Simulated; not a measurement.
## Collinear magnetic orders of EuCd2As2: cost of one run

PBE with U = 6 eV on Eu f; plane-wave spin-polarised DFT, collinear, PAW, self-consistent single point; PAW set soft_1. The cell holds 10 atoms.

The cell is doubled to 10 atoms to hold this order.

Contents of input.yaml:

```yaml
crystal:
  lattice:
    - [4.4703698436, 0.0, 0.0]
    - [-4.4703698436, 7.7429076978, 0.0]
    - [0.0, 0.0, 7.27756699]
  atoms:
    - { symbol: Eu, position: [0.0, 0.0, 0.0], spin: 7.0 }
    - { symbol: Eu, position: [0.0, 0.5, 0.0], spin: -7.0 }
    - { symbol: Cd, position: [0.66666667, 0.166666665, 0.3652425] }
    - { symbol: Cd, position: [0.66666667, 0.666666665, 0.3652425] }
    - { symbol: Cd, position: [0.33333333, 0.333333335, 0.6347575] }
    - { symbol: Cd, position: [0.33333333, 0.833333335, 0.6347575] }
    - { symbol: As, position: [0.66666667, 0.166666665, 0.75573795] }
    - { symbol: As, position: [0.66666667, 0.666666665, 0.75573795] }
    - { symbol: As, position: [0.33333333, 0.333333335, 0.24426205] }
    - { symbol: As, position: [0.33333333, 0.833333335, 0.24426205] }
magnetization:
  spin_polarized: true
kpoints:
  mp_grid: { grid: [8, 4, 4] }
hamiltonian:
  xc: pbe
  hubbard:
    sites: [{ species: Eu, l: f, u_eff: 6.0 }]
    projectors: ortho-atomic
  pseudopotentials: { kind: paw, paw: { folder: soft_1 } }
scf:
  occupations: { method: fermi_dirac, width: 0.05 }
  lower_state_search: "off"
checkpoint:
  write: ground.run
  compress: false
  write_wavefunctions: false
  write_every: 100000
```

On the command line:

```
$ dft run input.yaml --threads 4 --pin off --max-ram 8192MiB --backend cpu --events-out ev --progress --plain --runs-dir out
```

The cutoff in use is 420 eV. For reference, a run of the same kind (5 atoms, 35 k-points, 57 bands, 2,491 plane waves and two spins; 13 SCF cycles) took 13 s and 0.77 GiB on the same hardware.

What time and memory should one allow on 4 threads of Arm Neoverse V1, shared host?

A cutoff of 420 eV is a sphere of radius 10.5 Å⁻¹, so a cell of 252 Å³ holds about V·G³/6π² = 4,923 plane waves. Symmetry cuts the 8×4×4 mesh from 128 to 46 points. The run has 46 k-points, 113 bands, 4,943 plane waves and two spins. Taking the work of a cycle as k-points × spins × bands × plane waves, that is 5.2 times the reference, or 70 s at the reference's 13 cycles. The run needed 14 SCF cycles, which makes it about 75 s. One copy of the wavefunctions takes 0.77 GiB at 16 bytes a coefficient, against 0.15 GiB in the reference; grids, projectors and work arrays come on top. Measured: about 35 s, with a peak of 2.3 GiB. The run was quicker than this simple count says.

[Logs and program files are shortened in this print: banners, set-up blocks, solver, clock and traceback lines can be left out without a mark of their own.]

[Logs are printed without paths, hosts, clocks, repeated set-up lines and the standing remarks that a program may print on its own settings, such as how far it seeks lower states.]

[Hosts, paths, dates, database ids (printed as entryN), source tags and the programs' standing remarks are cut or masked in the printed files.]

[Where a cell is said to come from a database of computed structures, the database is the Materials Project.]
